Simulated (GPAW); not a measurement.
# Quasiparticle gap of GaS (R-3m) in GPAW

Wanted: ground state, empty states, screening and self-energy for GaS (R-3m).

Program: GPAW 26.7.0. Level of theory: LDA and many-body steps on it, plane waves. Results are calculated unless marked as measured.

## (1) The starting structure

The structure is trigonal, space group R-3m (No. 166). Conventional cell: a = 3.604 Å, b = 3.604 Å, c = 23.968 Å, α = 90.00°, β = 90.00°, γ = 120.00°. Ga has 3 S at 2.34 Å and 1 Ga at 2.44 Å nearest. Nearest to S lie 3 Ga at 2.34 Å. Farther neighbours and most contacts between anions are not listed.

The cell and positions are those that the Materials Project relaxed with its own functionals (PBE, PBE+U or r2SCAN), kept fixed.

## (2) Ground state

This step: GPAW 26.7.0; DFT, LDA, plane waves, PAW.

The ground-state density comes first.

The input, run.py:

```python
import json
import numpy as np
from gpaw.mpi import world
from ase import Atoms
from gpaw import GPAW, PW, FermiDirac

atoms = Atoms(['Ga', 'Ga', 'S', 'S'],
    cell=[[1.8018243468, 1.0402837716, 7.9893054913],
      [-1.8018243468, 1.0402837716, 7.9893054913],
      [0.0000000000, -2.0805675433, 7.9893054913]],
    scaled_positions=[[0.9491758100, 0.9491758100, 0.9491758100],
      [0.0508241900, 0.0508241900, 0.0508241900],
      [0.2380518700, 0.2380518700, 0.2380518700],
      [0.7619481300, 0.7619481300, 0.7619481300]],
    pbc=(True, True, True))
calc = GPAW(mode=PW(450),
    xc='LDA',
    kpts={'size': (8, 8, 8), 'gamma': True},
    occupations=FermiDirac(0.001),
    nbands=-8,
    convergence={'density': 1e-6, 'bands': -3},
    maxiter=100,
    txt='gs.txt')
atoms.calc = calc
res = {'energy': atoms.get_potential_energy()}
kpts = calc.get_ibz_k_points()
res['kpts'] = kpts
res['eigenvalues'] = [calc.get_eigenvalues(kpt=k) for k in range(len(kpts))]
res['n_electrons'] = calc.get_number_of_electrons()
calc.write('gs.gpw')

if world.rank == 0:
    with open('result.json', 'w') as f:
        json.dump(res, f, default=lambda x: x.tolist())
```

Started as:

```sh
> mpirun -n 4 gpaw python run.py
```

Numbers of over 12 decimals in the logs are rounded to 6 here.

Output:

```text
__  _  _
 | _ |_)|_||  |
 |__||  | ||/\| - 26.7.0

Input parameters:
  mode=PW(ecut=450.000000),
  convergence={'density': 1e-06, 'bands': -3},
  kpts=MonkhorstPack(size=(8, 8, 8), gamma=True),
  maxiter=100,
  nbands=-8,
  occupations=Occupations(name='fermi-dirac', width=0.001, fixmagmom=False),
  xc=XC(name='LDA')
  [... matrices ...]
Diagonalizing LCAO Hamiltonian
Converting LCAO to pw mode

       Ga

       S

       S

       Ga

Atoms  # Å, Bohr magnetons
|   | symbol |         x |         y |         z |    initial magnetic moments |
| 0 |     Ga |  0.000000 | -0.000000 | 22.749767 | ( 0.0000,  0.0000,  0.0000) |
| 1 |     Ga | -0.000000 | -0.000000 |  1.218150 | ( 0.0000,  0.0000,  0.0000) |
| 2 |      S |  0.000000 | -0.000000 |  5.705607 | ( 0.0000,  0.0000,  0.0000) |
| 3 |      S |  0.000000 | -0.000000 | 18.262309 | ( 0.0000,  0.0000,  0.0000) |

Unit cell  # Å
| periodic |         x |         y |        z |  lengths |    angles |
|      yes |  1.801824 |  1.040284 | 7.989305 | 8.255772 | 25.212567 |
|      yes | -1.801824 |  1.040284 | 7.989305 | 8.255772 | 25.212567 |
|      yes |  0.000000 | -2.080568 | 7.989305 | 8.255772 | 25.212567 |

Number of symmetries: 12
Symmetry operations  # r_c * U_cc + t_c -> r_c
|    | kind |            matrix            |
|  0 |  E   |  1, 0, 0,  0, 1, 0,  0, 0, 1 |
|  1 |  σ   |  1, 0, 0,  0, 0, 1,  0, 1, 0 |
|  2 |  σ   |  0, 1, 0,  1, 0, 0,  0, 0, 1 |
|  3 |  C3  |  0, 1, 0,  0, 0, 1,  1, 0, 0 |
|  4 |  C3  |  0, 0, 1,  1, 0, 0,  0, 1, 0 |
|  5 |  σ   |  0, 0, 1,  0, 1, 0,  1, 0, 0 |
|  6 |  C2  |  0, 0,-1,  0,-1, 0, -1, 0, 0 |
|  7 |  S6  |  0, 0,-1, -1, 0, 0,  0,-1, 0 |
|  8 |  S6  |  0,-1, 0,  0, 0,-1, -1, 0, 0 |
|  9 |  C2  |  0,-1, 0, -1, 0, 0,  0, 0,-1 |
| 10 |  C2  | -1, 0, 0,  0, 0,-1,  0,-1, 0 |
| 11 |  i   | -1, 0, 0,  0,-1, 0,  0, 0,-1 |

BZ-sampling:
  Number of BZ points: 512
  Number of IBZ points: 65

  Monkhorst-Pack size: [8, 8, 8]
  Monkhorst-Pack shift: [0.0625, 0.0625, 0.0625]

K-points  # in reciprocal-cell coordinates
|     |                                coordinates |     weight |
|   0 | (  0.00000000,   0.00000000,   0.00000000) | 0.00195312 |
|   1 | (  0.12500000,   0.00000000,  -0.12500000) | 0.01171875 |
|   2 | (  0.12500000,   0.00000000,   0.00000000) | 0.01171875 |
|   3 | (  0.12500000,   0.12500000,  -0.12500000) | 0.01171875 |
|   4 | (  0.12500000,   0.12500000,   0.00000000) | 0.01171875 |
|   5 | (  0.12500000,   0.12500000,   0.12500000) | 0.00390625 |
|   6 | (  0.25000000,  -0.12500000,  -0.12500000) | 0.01171875 |
|   7 | (  0.25000000,   0.00000000,  -0.25000000) | 0.01171875 |
|   8 | (  0.25000000,   0.00000000,  -0.12500000) | 0.02343750 |
|   9 | (  0.25000000,   0.00000000,   0.00000000) | 0.01171875 |
| ... |                                            |            |
|  64 | (  0.50000000,   0.50000000,   0.50000000) | 0.00195312 |

Plane wave coefficients: 1960
Cutoff: 450.000000 eV

Spin-components: 1 (collinear spins)
Bands:           17
Projectors:      20
Spin-degeneracy: 2
Datatype:        complex128

  Storage: CPU
  Wave functions: 34_529_040 bytes (8_632_260 per core)
  Projectors: 46_715_760 bytes (11_678_940 per core)
  [... matrices ...]
Parallelization:
  kpt:    4
  domain: 1
  band:   1

Density:
  Valence electrons: 18.0
  Components: 1
  Grid points: [42 42 42]
  Charge: 0.0  # |e|

Potential:
  Grid points: [42 42 42]

species:
  Ga:
    name:    Gallium
    Z:       31.0
    valence: 3
    core:    28
    charge:  0.0  # [|e|]
    compensation charges:
      type: gauss
      rc: 0.37  # [Å]
      lmax: 2
    cutoffs:
      filter: 2.06  # [Å]
      core: 4.17  # [Å]
    projectors
    | kind |    occ | energy [eV] | rcut [Å] |
    |   4s |  2.000 |      -9.167 |    1.164 |
    |   4p |  1.000 |      -2.734 |    1.164 |
    |    s |        |      18.045 |    1.164 |
    |    p |        |      24.478 |    1.164 |
    |    d |        |       0.000 |    1.164 |

    Using partial waves for Ga as LCAO basis

  S:
    name:    Sulfur
    Z:       16.0
    valence: 6
    core:    10
    charge:  0.0  # [|e|]
    compensation charges:
      type: gauss
      rc: 0.24  # [Å]
      lmax: 2
    cutoffs:
      filter: 1.77  # [Å]
      core: 1.66  # [Å]
    projectors
    | kind |    occ | energy [eV] | rcut [Å] |
    |   3s |  2.000 |     -17.278 |    0.974 |
    |   3p |  4.000 |      -7.106 |    0.979 |
    |    s |        |       9.933 |    0.974 |
    |    p |        |      20.105 |    0.979 |
    |    d |        |       0.000 |    0.900 |

    Using partial waves for S as LCAO basis

Reference energy: -127265.280093  # eV

eigensolver:
  PPCG
  Converge bands: -3
  niter=2

density mixing:
  MSR1-Mixer
  Pratt-step length: 0.05
  Maximum mixing coefficient: 0.75
  Old densities: 10
  SVD Regularization: 0.005
  Good broyden scale: 1.0
  Trust region scale: 1.0
  Backstep threshold: 4.0
  History deletion threshold: 6.0
  Fourier metric: weight=20.0, sigma=0.015

occupation numbers:
  Fermi-Dirac:
    width: 0.0010  # eV

poisson solver:
  ecut: 3600.000000  # eV

xc functional:
  name: None

Initialization done in: 2.348 s

convergence criteria:
- Maximum integral of absolute [dens]ity change: 1e-06 electrons / valence electron
- Maximum [total energy] change in last 3 cyles: 0.0005 eV / valence electron
- Maximum integral of absolute [eigenst]ate change: 4e-08 eV^2 / valence electron
maximum number of iterations: 100

SCF iterations
|iter     |     time |      energy | eigst |  dens |
|iter:   1|  |  -19.421868 | +0.70 |       |
|iter:   2|  |  -19.361373 | -0.78 | -0.93 |
|iter:   3|  |  -19.111192 | -1.38 | -0.97 |
|iter:   4|  |  -19.048214 | -1.63 | -1.36 |
|iter:   5|  |  -19.040150 | -2.51 | -1.76 |
|iter:   6|  |  -19.038246 | -3.43 | -2.09 |
|iter:   7|  |  -19.038237c| -4.80 | -2.81 |
|iter:   8|  |  -19.038238c| -6.14 | -3.52 |
|iter:   9|  |  -19.038238c| -7.06 | -4.10 |
|iter:  10|  |  -19.038238c| -7.70c| -5.03 |
|iter:  11|  |  -19.038238c| -8.20c| -5.48 |
|iter:  12|  |  -19.038238c| -8.71c| -6.34c|

Converged in 12 steps
SCF loop duration: 40.634 s (3.386 s/step)
Energy contributions relative to reference atoms: (reference = -127265.280093)
  [... matrices ...]
Energy contributions:
  Kinetic:          39.965208
  Coulomb:         -36.278239
  Zero:              0.133060
  External:          0.000000
  Xc:              -22.858267
  Entropy:          -0.000000
  Spinorbit:         0.000000
  ----------------------------
  Free energy:     -19.038238
  Extrapolated:    -19.038238

dipole moment: (0.000000, 0.000000, -0.000351)  # |e|*Ang

Fermi level: 4.271
Eigenvalues  # (at kpt = [0.000, 0.000, 0.000])
| band index |      eig [eV] | occ [0-2] |
|          0 |       -10.346 |     2.000 |
|          1 |       -10.029 |     2.000 |
|          2 |        -3.051 |     2.000 |
|          3 |         0.255 |     2.000 |
|          4 |         2.228 |     2.000 |
|          5 |         2.228 |     2.000 |
|          6 |         2.240 |     2.000 |
|          7 |         2.240 |     2.000 |
|          8 |         2.521 |     2.000 |
|          9 |         5.747 |     0.000 |
|         10 |         6.622 |     0.000 |
|         11 |         8.311 |     0.000 |
|         12 |         8.311 |     0.000 |
|         13 |         9.545 |     0.000 |
|         14 |         9.545 |     0.000 |
|         15 |        10.457 |     0.000 |
|         16 |        11.208 |     0.000 |

Gap: 1.462 eV
Transition (v -> c):
  (s=0, k=64, n=8, [0.50, 0.50, 0.50]) -> (s=0, k=64, n=9, [0.50, 0.50, 0.50])
No difference between direct/indirect transitions
# Writing to gs.gpw (mode='')
  [... matrices ...]
```

Run time: 45 s. Hardware: 4 MPI ranks of Arm Neoverse V1, shared host; peak memory 0.96 GiB; 3 min of CPU time.

Numbers from this step:

```yaml
total_energy: -19.04 eV
gap: 1.462 eV
k_of_the_valence_top: 0.5, 0.5, 0.5
k_of_the_conduction_bottom: 0.5, 0.5, 0.5
least_direct_gap: 1.462 eV
```

The gap is direct, at (0.500, 0.500, 0.500).

## (3) Empty states on the mesh, 4×4×4 mesh, 116 bands

The sums over transitions need many empty states on a uniform mesh; this step solves for them.

The input, run.py:

```python
import json
import numpy as np
from gpaw.mpi import world
from gpaw import GPAW

calc = GPAW('gs.gpw').fixed_density(kpts={'size': (4, 4, 4), 'gamma': True},
    nbands=135,
    convergence={'bands': 116},
    txt='nscf.txt')
calc.write('full.gpw', mode='all')
res = {}
kpts = calc.get_ibz_k_points()
res['kpts'] = kpts
res['eigenvalues'] = [calc.get_eigenvalues(kpt=k) for k in range(len(kpts))]
res['n_electrons'] = calc.get_number_of_electrons()

if world.rank == 0:
    with open('result.json', 'w') as f:
        json.dump(res, f, default=lambda x: x.tolist())
```

Started as:

```sh
> mpirun -n 4 gpaw python run.py
```

Output:

```text
Diagonalizing LCAO Hamiltonian
Converting LCAO to pw mode
convergence criteria:
- Maximum integral of absolute [eigenst]ate change: 4e-08 eV^2 / valence electron
maximum number of iterations: 100

SCF iterations
|iter     |     time |      energy | eigst |  dens |
|iter:   1|  |             | +4.24 |       |
|iter:   2|  |             | +3.04 |       |
|iter:   3|  |             | +1.90 |       |
[...]
|iter:  12|  |             | -6.73 |       |
|iter:  13|  |             | -7.39 |       |
|iter:  14|  |             | -7.72c|       |
SCF steps: 14
  __  _  _
 | _ |_)|_||  |
 |__||  | ||/\| - 26.7.0

Input parameters:
  mode=PW(ecut=450.000000),
  convergence={'bands': 116},
  gpts=array([42, 42, 42]),
  kpts=MonkhorstPack(size=(4, 4, 4), gamma=True),
  maxiter=100,
  nbands=135,
  occupations=Occupations(name='fermi-dirac', width=0.001, fixmagmom=False),
  parallel={},
  xc=XC(name='LDA')
# Writing to full.gpw (mode='all')
  [... matrices ...]

timing:  # [seconds]
  Total: 0.039  # ━━━━━━━━━━━━━━━━━━━━━━━━━━━━━━━━━━━━━━━━━━━━━━━━━━━━━━━━━━━
```

Wall time 88 s (4 MPI ranks); peak memory 1.1 GiB; 5.9 min of CPU time.

This step gave:

| Quantity | Value |
| --- | --- |
| gap | 1.462 eV |
| k of the valence top | 0.5, 0.5, 0.5 |
| k of the conduction bottom | 0.5, 0.5, 0.5 |
| least direct gap | 1.462 eV |
| k points computed | 13 |
| lowest point of the top converged band, above the valence top | 55.4861 eV |

On this mesh the gap is 1.462 eV.

## (4) Screening and self-energy, 4×4×4 mesh, 106 bands, screening to 65 eV

G0W0 replaces the xc potential by the self-energy, built once from these orbitals. Only a window of levels is corrected, while the sums run over the empty bands that the input names.

This step: G0W0 on LDA, plane waves, PAW.

The input, run.py:

```python
import json
import numpy as np
from gpaw.mpi import world
from gpaw.response.g0w0 import G0W0

gw = G0W0('full.gpw',
    filename='gw',
    kpts=[0, 12],
    bands=(7, 11),
    ecut=65,
    nbands=106,
    integrate_gamma='WS',
    ppa=True)
gw.calculate()
res = {mode: {k: v for k, v in r.items() if k != 'sigma_eskwn'}
       for mode, r in gw.all_results.items()}

if world.rank == 0:
    with open('result.json', 'w') as f:
        json.dump(res, f, default=lambda x: x.tolist())
```

Started as:

```sh
> mpirun -n 4 gpaw python run.py
```

Output:

```text
Using integrator: PointIntegrator
FrequencyGridDescriptor(from 0.000+0.000j to 0.000+27.211j eV, 2 points)
Nonperiodic BCs:  [False False False]
Using integrator: PointIntegrator
FrequencyGridDescriptor(from 0.000+0.000j to 0.000+27.211j eV, 2 points)
Nonperiodic BCs:  [False False False]
  ___  _ _ _
 |   || | | |
 | | || | | |
 |__ ||_____|
 |___|

BZ k-points: Symmetries present (total): 12

  [... matrices ...]
64 k-points: 4 x 4 x 4 Monkhorst-Pack grid + [1/8,1/8,1/8]
13 k-points in the irreducible part of the Brillouin zone
       k-points in crystal coordinates                weights
   0:     0.00000000    0.00000000    0.00000000          1/64
   1:     0.25000000    0.00000000   -0.25000000          6/64
   2:     0.25000000    0.00000000    0.00000000          6/64
   3:     0.25000000    0.25000000   -0.25000000          6/64
   4:     0.25000000    0.25000000    0.00000000          6/64
   5:     0.25000000    0.25000000    0.25000000          2/64
   6:     0.50000000    0.00000000    0.00000000          3/64
   7:     0.50000000    0.25000000   -0.25000000          6/64
   8:     0.50000000    0.25000000    0.00000000         12/64
   9:     0.50000000    0.25000000    0.25000000          6/64
          ...
  12:     0.50000000    0.50000000    0.50000000          1/64

Distributing spins, k-points and bands (1 x 2 x 4) over 4 processes
Number of blocks: 1

Quasi particle states:
k-points (IBZ indices): [0, 12]
Band range: (7, 11)
  [... matrices ...]
Computational parameters:
Plane wave cut-off: 65 eV
Number of bands: 106
Coulomb cutoff: None
Broadening: 0.1 eV

fxc modes: GW
Kernel: RPA
Using Godby-Needs plasmon-pole approximation:
  Fitting energy: i*E0, E0 = 1.000 Hartree
Summing all q:

Calculating screened Coulomb potential
No Coulomb truncation
FrequencyGridDescriptor(from 0.000+0.000j to 0.000+27.211j eV, 2 points)
Removing empty qpoint cache files...

Calculating chi0 body with:
    Ground state adapter containing:
    Number of spins: 1
    Number of kpoints: 64
    Number of irreducible kpoints: 13
    Number of completely occupied states: 9
    Number of partially occupied states: 9
    Occupied states memory: 10.174438 M / cpu

    Linear response parametrization:
    q_c: [0.0, 0.0, 0.0]
    Number of frequency points: 2
    Planewave cutoff: 65.0
    Number of bands: 106
    Number of planewaves: 107
    Broadening (eta): 1e-06
    comm.size: 4
    kncomm.size: 4
    blockcomm.size: 1

    Memory estimate of potentially large arrays:
        chi0_wGG: 0.349396 M / cpu
Integrating chi0 body.

Symmetries of q_c:
    Direct symmetries (Uq -> q): 12
    Indirect symmetries (TUq -> q): 0
In total 12 allowed symmetries.

  [... matrices ...]
13 groups of equivalent kpoints. 79.6875% reduction.

Integral kind: response function
Integrating chi0 head and wings.

Symmetries of q_c:
    Direct symmetries (Uq -> q): 12
    Indirect symmetries (TUq -> q): 0
In total 12 allowed symmetries.

  [... matrices ...]
13 groups of equivalent kpoints. 79.6875% reduction.

Integral kind: response function wings

Calculating chi0 body with:
    Ground state adapter containing:
    Number of spins: 1
    Number of kpoints: 64
    Number of irreducible kpoints: 13
    Number of completely occupied states: 9
    Number of partially occupied states: 9
    Occupied states memory: 10.174438 M / cpu

[... the further q-points ...]

Results:
f:      Occupation numbers
eps:     KS-eigenvalues [eV]
vxc:     KS vxc [eV]
exx:     Exact exchange [eV]
sigma:   Self-energies [eV]
dsigma:  Self-energy derivatives
Z:       Renormalization factors
qp:      QP-energies [eV]

k-point 0 (0): (0.000, 0.000, 0.000)                GW
band       f     eps     vxc     exx   sigma  dsigma       Z      qp
                                                                   GW
   7   1.000   2.240 -16.191 -18.693   2.188  -0.285   0.778   1.996
   8   1.000   2.521 -13.489 -15.607   1.702  -0.275   0.784   2.195
   9   0.000   5.747 -15.243 -10.347  -3.298  -0.255   0.797   7.021
  10   0.000   6.622 -13.994  -8.893  -3.563  -0.241   0.806   7.861

k-point 1 (12): (0.500, 0.500, 0.500)                GW
band       f     eps     vxc     exx   sigma  dsigma       Z      qp
                                                                   GW
   7   1.000   2.297 -16.269 -18.743   2.172  -0.285   0.778   2.062
   8   1.000   3.738 -15.431 -17.160   1.499  -0.277   0.783   3.558
   9   0.000   5.200 -14.894 -10.201  -3.138  -0.246   0.803   6.448
  10   0.000   6.498 -13.784  -8.683  -3.577  -0.241   0.806   7.725
```

The job ended after 3.1 min (4 MPI ranks; peak memory 1.9 GiB).

Numbers from this step:

```
G0W0 gap on the points computed              : 2.890 eV
least direct G0W0 gap on the computed points : 2.890 eV
Z at the valence top                         : 0.7830
Z at the conduction bottom                   : 0.8027
starting gap on the mesh                     : 1.462 eV
k of the valence top                         : 0.5, 0.5, 0.5
k of the conduction bottom                   : 0.5, 0.5, 0.5
```

The gap on the mesh goes from 1.46 eV to 2.89 eV, a correction of +1.43 eV.

Limits: finite bands, cutoff and mesh; no spin-orbit coupling. v1 is the top filled band, c1 the lowest empty one. The levels before and after the correction (eV, zero at the valence-band top of each column):

```csv
,conduction bottom,valence top
Kohn-Sham,1.46,0.00
G0W0,2.89,0.00
```

```csv
,level,energy (eV)
Kohn-Sham,(0.5 0.5 0.5) v2,-1.440
Kohn-Sham,(0.5 0.5 0.5) v1,0.000
Kohn-Sham,(0.5 0.5 0.5) c1,1.462
Kohn-Sham,(0.5 0.5 0.5) c2,2.760
G0W0,(0.5 0.5 0.5) v2,-1.496
G0W0,(0.5 0.5 0.5) v1,0.000
G0W0,(0.5 0.5 0.5) c1,2.890
G0W0,(0.5 0.5 0.5) c2,4.167
```

## (5) Where the time went

Times are wall times on 4 MPI ranks of Arm Neoverse V1, shared host, good to a factor of about two.

```csv
step,time,share,memory (GiB)
ground state,45 s,14 %,0.96
empty states on the mesh,88 s,28 %,1.1
screening and self-energy,3.1 min,58 %,1.9
```

## (6) Results

| Item | Value |
| --- | --- |
| LDA gap | 1.46 eV, direct |
| G0W0 gap on the mesh | 2.89 eV |
| GW settings | 4×4×4 mesh, 106 bands, screening to 65 eV, Godby-Needs plasmon pole |
| known limits | not at the basis limit; no spin-orbit coupling |

What this shows: G0W0 moves the gap on the mesh from 1.46 eV to 2.89 eV (+1.43 eV), with Z of 0.78 and 0.80 at the edges. Only 2 of the mesh's irreducible points were corrected, so a valley elsewhere could overtake. The dearest step here is «screening and self-energy». Bands and cutoff are finite, so the gap is not at the basis limit. The miss can reach some tenths of an eV and take either sign; the mesh is an error of its own. These stock PAW sets were not made for GW; the filled d or f shell of Ga lies in the frozen core, which bears on start and correction. In the G0W0 run levels were corrected at 2 k points alone, so a gap called «on the mesh» is the least over those, and an edge elsewhere would be missed. The many-body steps are scalar-relativistic: spin-orbit coupling is not in them.

[Paths, hosts, dates, memory and timing lines, banners, echoed tables and standing remarks are left out of the program output.]

[Logs are printed without paths, hosts, clocks, repeated set-up lines and the standing remarks that a program may print on its own settings, such as how far it seeks lower states.]

[Runs of the session that timed out or met a known fault of the program may be left out.]

[Hosts, paths, dates, database ids (printed as entryN), source tags and the programs' standing remarks are cut or masked in the printed files.]
